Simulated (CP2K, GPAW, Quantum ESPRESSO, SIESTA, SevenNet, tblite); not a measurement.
# Site energies of a vacancy of Zr in amorphous ZrO2 at 5.04 g/cm^3 (84 atoms) across programs

Aim: compare the energies of a vacancy of Zr at unlike sites of amorphous ZrO2 at 5.04 g/cm^3 (84 atoms), with plane waves as the reference.

The results are calculated values.

### Step 1. The cell

The cell holds 84 atoms (28 Zr and 56 O), with edges of 10.43, 10.43 and 10.43 Å. Recipe: 84 atoms (28 Zr, 56 O) placed at random at 5.04 g/cm³, melted at 5000 K for 10 ps at fixed volume with the Morse and Coulomb pair potential with partial charges (Pedone, Malavasi, Menziani, Cormack and Segre, J. Phys. Chem. B 110, 11780 (2006)). Quenched from 5000 K to 300 K at 50 K/ps and fixed volume, held 5 ps, then minimised at fixed cell. Then the atoms were relaxed with SevenNet 0 in the fixed cell.

### Step 2. The reference input

Quantum ESPRESSO 7.5: Kohn-Sham DFT, PBE, SSSP efficiency 1.3.0 pseudopotentials, plane waves. Its input, pw.in, for the unchanged cell:

```
&control
  calculation = 'scf'
  pseudo_dir = './pseudo'
  outdir = './tmp'
  disk_io = 'none'
  tprnfor = .true.
  tstress = .true.
/
&system
  ibrav = 0
  nat = 84
  ntyp = 2
  ecutwfc = 60
  ecutrho = 480
  nosym = .true.
  occupations = 'smearing'
  smearing = 'fd'
  degauss = 0.003675
/
&electrons
  conv_thr = 4.2e-07
  electron_maxstep = 100
  mixing_beta = 0.4
  mixing_mode = 'plain'
  diagonalization = 'david'
/
ATOMIC_SPECIES
Zr 91.224 Zr.upf
O 15.999 O.upf
CELL_PARAMETERS angstrom
10.43370 0.00000 0.00000
0.00000 10.43370 0.00000
0.00000 0.00000 10.43370
ATOMIC_POSITIONS crystal
Zr 0.08965 0.23871 0.09595
Zr 0.86069 0.57352 0.27481
Zr 0.99233 0.46980 0.62062
Zr 0.45525 0.19415 0.53078
[... 78 atom lines left out ...]
O 0.41132 0.99485 0.55329
O 0.25922 0.12775 0.09412
K_POINTS gamma
```

```console
$ OMP_NUM_THREADS=1 mpirun -np 4 pw.x -in pw.in > output.txt
```

Run time: 3.1 min. Hardware: 4 MPI ranks of Arm Neoverse V2, shared host; peak memory 3.9 GiB; 12 min of CPU time.

It converged with an r.m.s. force component of 0.14 eV/Å and a pressure of -4.0 GPa.

### Step 3. Programs and settings

The levels share the cells and solve them as single points, though not every level runs every cell. CPU time is summed over a level's finished runs, on a host shared with the other runs, so it is rough; the force column is the median over cells of the r.m.s. difference of force components from the reference.

```
                level                      basis or training data  k-points  runs finished  CPU time  peak memory (GiB)  force difference (meV/Å)
              QE, PBE     plane waves, SSSP efficiency, 60/480 Ry         Γ         6 of 6     2.3 h                3.9                 reference
CP2K double zeta, PBE        DZVP-UZH, GTH-PBE potentials, 600 Ry         Γ         5 of 5         -                  -                        64
        GPAW dzp, PBE                 dzp orbitals, PAW, h 0.18 Å         Γ         5 of 5         -                  -                       140
      SIESTA DZP, PBE    DZP orbitals, shift 0.01 Ry, mesh 500 Ry         Γ         5 of 5         -                  -                       151
      tblite GFN1-xTB  tight binding with its own dispersion term         Γ         5 of 5         -                  -                       372
           SevenNet 0          trained on PBE(+U) plane-wave data         -         6 of 6         -                  -                       159
        SevenNet l3i5          trained on PBE(+U) plane-wave data         -         6 of 6         -                  -                       157
```

Runs without a converged result: SevenNet 0, 1 relaxation (not converged). A level enters a table below only where it finished every cell that the table needs.

The reference's own r.m.s. force component runs from 141 to 185 meV/Å over these cells. SevenNet 0 relaxed the atoms, so in the cells that it relaxed its own forces are small, and its entry isn't an independent test there.

### Step 4. The sites

Each changed cell was relaxed with SevenNet 0 before the single points. Neighbours are the site's nearest atoms before the change.

| site | nearest atoms | their mean distance (Å) | atoms within 6 Å | largest move on relaxing (Å) | longest force left in the reference (eV/Å) |
| --- | --- | --- | --- | --- | --- |
| Zr22 | O6 | 2.25 | 59 | 0.89 | 0.62 |
| Zr27 | O4 | 2.02 | 64 | 1.23 | 1.34 |
| Zr28 | O7 | 2.23 | 63 | 0.90 | 0.79 |
| Zr2 | O6 | 2.15 | 63 | 0.99 | 0.60 |
| Zr1 | O6 | 2.14 | 66 | 0.80 | 0.65 |

### Step 5. Site energies

All changed cells hold the same atoms, so within one level their energies compare with no chemical potential. Energies in eV, less that of Zr22, the reference's cheapest site; the last column is the largest deviation from the reference once each row's mean is taken off.

| level | Zr22 | Zr27 | Zr28 | Zr2 | Zr1 | cheapest | largest deviation |
| --- | --- | --- | --- | --- | --- | --- | --- |
| QE, PBE | 0.00 | 0.08 | 0.50 | 0.70 | 1.65 | Zr22 | - |
| CP2K double zeta, PBE | 0.00 | 0.13 | 0.53 | 0.59 | 1.53 | Zr22 | 0.09 |
| GPAW dzp, PBE | 0.00 | 0.10 | 0.65 | 0.62 | 1.47 | Zr22 | 0.17 |
| SIESTA DZP, PBE | 0.00 | 0.17 | 0.78 | 0.61 | 1.44 | Zr22 | 0.26 |
| tblite GFN1-xTB | 0.00 | 0.75 | -1.99 | -1.76 | 0.60 | Zr28 | 1.73 |
| SevenNet 0 | 0.00 | -0.07 | -0.04 | 0.25 | 0.89 | Zr27 | 0.38 |
| SevenNet l3i5 | 0.00 | 0.00 | 0.19 | 0.46 | 1.41 | Zr22 | 0.17 |

### Step 6. What came out

In the reference the cheapest site is Zr22 (O6) and the dearest Zr1 (O6), 1.6 eV higher. 4 of the 6 other levels pick the same cheapest site; tblite GFN1-xTB picks Zr28 and SevenNet 0 picks Zr27. The two cheapest sites lie only 0.084 eV apart in the reference, so their order is fragile.

CP2K double zeta, PBE follows the reference most closely (0.09 eV at worst) and tblite GFN1-xTB least (1.73 eV). The other programs at PBE deviate by 0.26 eV at most, the learned potentials by 0.17 to 0.38 eV. The reference's gap of 3.47 eV in the unchanged cell becomes 0.06 eV (Zr22), 0.10 eV (Zr27), 3.58 eV between partly filled levels and the next empty one (Zr28), 3.72 eV between partly filled levels and the next empty one (Zr2) and 0.08 eV (Zr1).

Caveats: The geometries are those of SevenNet 0; forces of up to 1.3 eV/Å remain in the reference, so relaxing in DFT would lower the energies, by amounts that can differ from site to site and can change the order. The relaxation of Zr1 stopped before it converged. Defects interact with their periodic images. Atoms moved by over 1 Å in some relaxations, so part of the differences can come from the host's rearranging. Only 5 of the 28 Zr sites are compared. Learned potentials don't solve for electrons, so the charge or spin state of a defect can't be set in them. The quench rate of 50 K/ps is many orders above laboratory rates, so the cell is likely richer in defects and strain than a real sample. The reference samples only Γ, in a cell whose shortest periodic width is 10 Å. The reference isn't exact: its cutoffs and mesh weren't converged further here. SIESTA's automatically made basis is far from complete, and its potentials were converted by us (checked for H, C, O, Si, Ge and Ca alone). Where levels are smeared, the DFT runs use Fermi–Dirac occupations at 580 K (0.05 eV), and energies are free energies.

[Logs are printed without paths, hosts, clocks, repeated set-up lines and the standing remarks that a program may print on its own settings, such as how far it seeks lower states.]

[Hosts, paths, dates, database ids (printed as entryN), source tags and the programs' standing remarks are cut or masked in the printed files.]
